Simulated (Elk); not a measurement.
# Which kernel shows the exciton? All-electron spectra of CaF2 (Fluorite)

Can a cheap TDDFT kernel stand in for the Bethe-Salpeter equation in CaF2 (Fluorite)?

Calculated with Elk 11.2.3 (patched build); PBE with a scissors shift, linear response and BSE, all-electron APW+lo.

This is a report of a sequence of runs, with most program output left out.

**1. Set-up**

It takes space group Fm-3m (No. 225, cubic). Conventional cell: a = 5.462 Å, b = 5.462 Å, c = 5.462 Å, α = 90.00°, β = 90.00°, γ = 90.00°. Nearest to Ca lie 8 F at 2.37 Å. F has 4 Ca at 2.37 Å nearest. Farther neighbours and most contacts between anions are not listed.

The cell and positions come from the Crystallography Open Database and are kept as given unless a step says otherwise.

**2. Ground state**

File elk.in:

```
tasks
  0

xctype
  20

rgkmax
  8.5

gmaxvr
  18.0

lmaxapw
  10

lmaxo
  8

nxlo
  2

lorbcnd
  .true.

autolinengy
  .true.

tshift
  .false.

ngridk
  6 6 6

swidth
  0.0005

maxscl
  80

sppath
  './'

avec
  0.0000000000 5.1608420464 5.1608420464
  5.1608420464 0.0000000000 5.1608420464
  5.1608420464 5.1608420464 -0.0000000000

atoms
  2
  'Ca.in'
  1
  0.0000000000 0.0000000000 0.0000000000
  'F.in'
  2
  0.2500000000 0.2500000000 0.2500000000
  0.7500000000 0.7500000000 0.7500000000
```

Run with:

```bash
> OMP_NUM_THREADS=4 elk > log
```

It took 14 s on 4 threads of Arm Neoverse V1, shared host; peak memory 0.18 GiB.

Gap 7.30 eV, least direct gap 7.55 eV on this mesh.

**3. TB09 potential**

elk.in, as its differences from that of step 2:

```diff
@@ -4,3 +4,3 @@
 xctype
-  20
+  100 208 12
 
@@ -18,9 +18,3 @@
 
-nxlo
-  2
-
 lorbcnd
-  .true.
-
-autolinengy
   .true.
@@ -37,3 +31,15 @@
 maxscl
-  80
+  200
+
+mixtype
+  1
+
+epspot
+  1.e-5
+
+epsengy
+  1.0
+
+beta0
+  0.05
```

Run with:

```bash
> OMP_NUM_THREADS=4 elk > log
```

Elapsed: 4.2 min, on 4 threads; peak memory 0.27 GiB.

Gap 10.92 eV, least direct gap 10.92 eV on this mesh. The potential's own target was not met, but the gap had settled. The shift taken is 3.367 eV.

**4. Shifted mesh for spectra**

Spectra converge faster on a mesh shifted off the symmetry points, so the states are solved again there.

elk.in, as its differences from that of step 3:

```diff
@@ -4,3 +4,3 @@
 xctype
-  100 208 12
+  20
 
@@ -18,3 +18,9 @@
 
+nxlo
+  2
+
 lorbcnd
+  .true.
+
+autolinengy
   .true.
@@ -25,3 +31,3 @@
 ngridk
-  6 6 6
+  4 4 4
 
@@ -31,15 +37,9 @@
 maxscl
-  200
+  80
 
-mixtype
-  1
+vkloff
+  0.05 0.15 0.25
 
-epspot
-  1.e-5
-
-epsengy
-  1.0
-
-beta0
-  0.05
+nempty
+  10
```

Run with:

```bash
> OMP_NUM_THREADS=4 elk > log
```

The job ended after 40 s (4 threads; peak memory 0.21 GiB).

Gap 7.39 eV, least direct gap 7.63 eV on this mesh.

**5. Independent particles**

The simplest spectrum: a sum over transitions, no local fields.

elk.in, as its differences from that of step 4:

```diff
@@ -1,3 +1,4 @@
 tasks
-  0
+  120
+  121
 
@@ -33,8 +34,2 @@
 
-swidth
-  0.0005
-
-maxscl
-  80
-
 vkloff
@@ -44,2 +39,20 @@
   10
+
+swidth
+  0.00551
+
+scissor
+  0.12372
+
+gmaxrf
+  2.5
+
+wplot
+  398 100 0
+  0.0 0.7320
+
+optcomp
+  1 1
+  2 2
+  3 3
```

Run with:

```bash
> OMP_NUM_THREADS=4 elk > log
```

The job ended after 2 s (4 threads; peak memory 0.13 GiB).

ε(0) = 2.08, tallest peak 4.73 at 13.51 eV.

**6. RPA with local fields**

Local fields come in through the Hartree kernel.

elk.in, as its differences from that of step 5:

```diff
@@ -1,4 +1,3 @@
 tasks
-  120
-  121
+  320
 
@@ -47,3 +46,3 @@
 gmaxrf
-  2.5
+  1.5
 
@@ -57,2 +56,5 @@
   3 3
+
+fxctype
+  1
```

Run with:

```bash
> OMP_NUM_THREADS=4 elk > log
```

Wall time 7.5 s (4 threads); peak memory 0.15 GiB.

ε(0) = 2.03, tallest peak 4.52 at 14.16 eV.

**7. Bootstrap kernel**

The bootstrap kernel is long-ranged and tied to the screening, and can bind an exciton.

elk.in, as its differences from that of step 6:

```diff
@@ -58,3 +58,3 @@
 fxctype
-  1
+  210
```

Run with:

```bash
> OMP_NUM_THREADS=4 elk > log
```

Run time: 7.6 s. Hardware: 4 threads; peak memory 0.15 GiB; 28 s of CPU time.

ε(0) = 2.59, tallest peak 20.0 at 11.86 eV.

**8. Adiabatic LDA kernel**

A local kernel lacks the 1/q² term that binds excitons in a solid.

elk.in, as its differences from that of step 7:

```diff
@@ -58,3 +58,3 @@
 fxctype
-  210
+  3
```

Run with:

```bash
> OMP_NUM_THREADS=4 elk > log
```

Elapsed: 9 s, on 4 threads; peak memory 0.15 GiB; 29 s of CPU time.

ε(0) = 2.07, tallest peak 4.78 at 13.56 eV.

**9. Inverse dielectric matrix**

The static inverse dielectric matrix screens the electron-hole attraction in the next steps.

elk.in, as its differences from that of step 8:

```diff
@@ -1,3 +1,3 @@
 tasks
-  320
+  180
 
@@ -46,3 +46,3 @@
 gmaxrf
-  1.5
+  2.5
 
@@ -56,5 +56,2 @@
   3 3
-
-fxctype
-  3
```

Run with:

```bash
> OMP_NUM_THREADS=4 elk > log
```

Elapsed: 97 s, on 4 threads; peak memory 0.15 GiB.

**10. BSE**

Light makes an electron and a hole together. The Bethe-Salpeter equation adds their screened attraction and their exchange, in a window of bands around the gap.

elk.in, as its differences from that of step 9:

```diff
@@ -1,3 +1,5 @@
 tasks
-  180
+  185
+  186
+  187
 
@@ -57,2 +59,8 @@
 
+nvbse
+  4
+
+ncbse
+  4
+
 sppath
```

Run with:

```bash
> OMP_NUM_THREADS=4 elk > log
```

Run time: 69 s. Hardware: 4 threads; peak memory 0.2 GiB.

ε(0) = 1.47, tallest peak 6.97 at 10.36 eV; lowest state 9.446 eV.

The ε₂, BSE has structure finer than the step of the table below, so its rows give means over 0.5 eV, whole bins alone (the curve runs from 0 to 19.9 eV). Peaks (eV: height): 9.46: 3.68, 10.36: 6.97.

Broadening 0.15 eV; scissors 3.37 eV from TB09; shifted mesh; transition window only; mean of xx, yy and zz. Limits: finite bands, cutoff and mesh; coarse k mesh; exciton not shown settled in the k mesh. Table of ε₂, BSE by photon energy; means over each step:

| photon energy (eV) | ε₂, BSE |
| --- | --- |
| 0.5 | 6.5e-4 |
| 1.0 | 0.00131 |
| 1.5 | 0.00201 |
| 2.0 | 0.00278 |
| 2.5 | 0.00363 |
| 3.0 | 0.00461 |
| 3.5 | 0.00575 |
| 4.0 | 0.00714 |
| 4.5 | 0.00885 |
| 5.0 | 0.0110 |
| 5.5 | 0.0139 |
| 6.0 | 0.0179 |
| 6.5 | 0.0236 |
| 7.0 | 0.0324 |
| 7.5 | 0.0472 |
| 8.0 | 0.0759 |
| 8.5 | 0.149 |
| 9.0 | 0.545 |
| 9.5 | 2.42 |
| 10.0 | 1.77 |
| 10.5 | 4.35 |
| 11.0 | 1.89 |
| 11.5 | 1.30 |
| 12.0 | 1.11 |
| 12.5 | 0.725 |
| 13.0 | 0.412 |
| 13.5 | 0.209 |
| 14.0 | 0.122 |
| 14.5 | 0.0775 |
| 15.0 | 0.0354 |
| 15.5 | 0.0207 |
| 16.0 | 0.0154 |
| 16.5 | 0.0122 |
| 17.0 | 0.00997 |
| 17.5 | 0.00833 |
| 18.0 | 0.00707 |
| 18.5 | 0.00608 |
| 19.0 | 0.00528 |
| 19.5 | 0.00463 |

**11. BSE, triplet (no exchange term)**

elk.in, as its differences from that of step 10:

```diff
@@ -65,2 +65,5 @@
 
+hxbse
+  .false.
+
 sppath
```

Run with:

```bash
> OMP_NUM_THREADS=4 elk > log
```

Run time: 52 s. Hardware: 4 threads; peak memory 0.17 GiB.

The lowest triplet lies at 9.360 eV; without spin-orbit coupling triplets are dark, so no spectrum is read.

**12. BSE, no direct term**

elk.in, as its differences from that of step 11:

```diff
@@ -65,3 +65,3 @@
 
-hxbse
+hdbse
   .false.
```

Run with:

```bash
> OMP_NUM_THREADS=4 elk > log
```

Wall time 20 s (4 threads); peak memory 0.18 GiB; 96 s of CPU time.

ε(0) = 1.36, tallest peak 4.16 at 13.56 eV; lowest state 11.008 eV.

**13. BSE, fewer transitions**

elk.in, as its differences from that of step 12:

```diff
@@ -60,9 +60,6 @@
 nvbse
-  4
+  3
 
 ncbse
-  4
-
-hdbse
-  .false.
+  3
```

Run with:

```bash
> OMP_NUM_THREADS=4 elk > log
```

Wall time 49 s (4 threads); peak memory 0.16 GiB; 3.6 min of CPU time.

ε(0) = 1.30, tallest peak 3.97 at 10.51 eV; lowest state 9.501 eV.

**14. BSE, beyond Tamm-Dancoff**

elk.in, as its differences from that of step 13:

```diff
@@ -60,6 +60,9 @@
 nvbse
-  3
+  4
 
 ncbse
-  3
+  4
+
+bsefull
+  .true.
```

Run with:

```bash
> OMP_NUM_THREADS=4 elk > log
```

Elapsed: 2.4 min, on 4 threads; peak memory 0.24 GiB.

ε(0) = 1.47, tallest peak 6.98 at 10.36 eV; lowest state 9.446 eV.

**15. BSE, more valence bands than there are**

elk.in, as its differences from that of step 14:

```diff
@@ -60,3 +60,3 @@
 nvbse
-  4
+  200
 
@@ -64,5 +64,2 @@
   4
-
-bsefull
-  .true.
```

Run with:

```bash
> OMP_NUM_THREADS=4 elk > log
```

It took 0.45 s on 4 threads; peak memory 0.1 GiB.

The run stopped with an error after 0.45 s.

The program's words: Error(genidxbse): not enough valence states, reduce nvbse

The fault put into this input: more valence bands than there are.

**16. The spectra together**

All on the shifted 4×4×4 mesh, broadened by 0.15 eV. Times are wall times on 4 threads of Arm Neoverse V1, shared host, good to a factor of about two. BSE times leave out the screening step.

| level | ε(0) | tallest peak (eV) | height | lowest state (eV) | binding (eV) | time |
| --- | --- | --- | --- | --- | --- | --- |
| independent particles | 2.08 | 13.51 | 4.73 | - | - | 2 s |
| RPA with local fields | 2.03 | 14.16 | 4.52 | - | - | 7.5 s |
| bootstrap kernel | 2.59 | 11.86 | 20.0 | - | - | 7.6 s |
| adiabatic LDA kernel | 2.07 | 13.56 | 4.78 | - | - | 9 s |
| BSE | 1.47 | 10.36 | 6.97 | 9.446 | 1.554 | 69 s |
| BSE, triplet (no exchange term) | - | - | - | 9.360 | 1.641 | 52 s |
| BSE, no direct term | 1.36 | 13.56 | 4.16 | 11.008 | -0.007 | 20 s |
| BSE, fewer transitions | 1.30 | 10.51 | 3.97 | 9.501 | 1.499 | 49 s |
| BSE, beyond Tamm-Dancoff | 1.47 | 10.36 | 6.98 | 9.446 | 1.554 | 2.4 min |

**17. What came out**

```yaml
pbe_gap: 7.30 eV
tb09_gap: 10.92 eV (loop not fully converged; the shift rests on it)
lowest_exciton_bse: 9.45 eV (not settled in the k mesh)
kernel_nearest_to_bse: bootstrap kernel
```

Judged by the weight under ε₂ up to 1 eV above the direct gap, bootstrap kernel comes nearest to BSE (137 % of it); the others hold 8 % (adiabatic LDA kernel), 8 % (independent particles) and 8 % (RPA with local fields). BSE puts the lowest exciton at 9.45 eV, 1.55 eV under the least direct gap on this mesh; one mesh cell's Coulomb term is 1.46 eV, so the binding is not shown settled. Local fields lower ε(0) from 2.08 to 2.03. BSE gives 1.47 from its narrow window of bands, against 1.36 without the direct term. No kernel puts its tallest peak under the direct gap; smaller peaks under it are not judged by this test. The variant «triplet (no exchange term)» moves the lowest state by −0.087 eV. The variant «no direct term» moves the lowest state by +1.561 eV. The variant «fewer transitions» moves the lowest state by +0.055 eV. The variant «beyond Tamm-Dancoff» moves the lowest state by under 1 meV. The mesh is coarse, so peak shapes are jagged and only trends between levels carry over. The shifted mesh breaks the symmetry, so axes that should agree can differ.

[Paths, hosts, dates, memory and timing lines, banners, echoed tables and standing remarks are left out of the program output.]

[Logs are printed without paths, hosts, clocks, repeated set-up lines and the standing remarks that a program may print on its own settings, such as how far it seeks lower states.]

[Runs of the session that timed out or met a known fault of the program may be left out.]

[Hosts, paths, dates, database ids (printed as entryN), source tags and the programs' standing remarks are cut or masked in the printed files.]
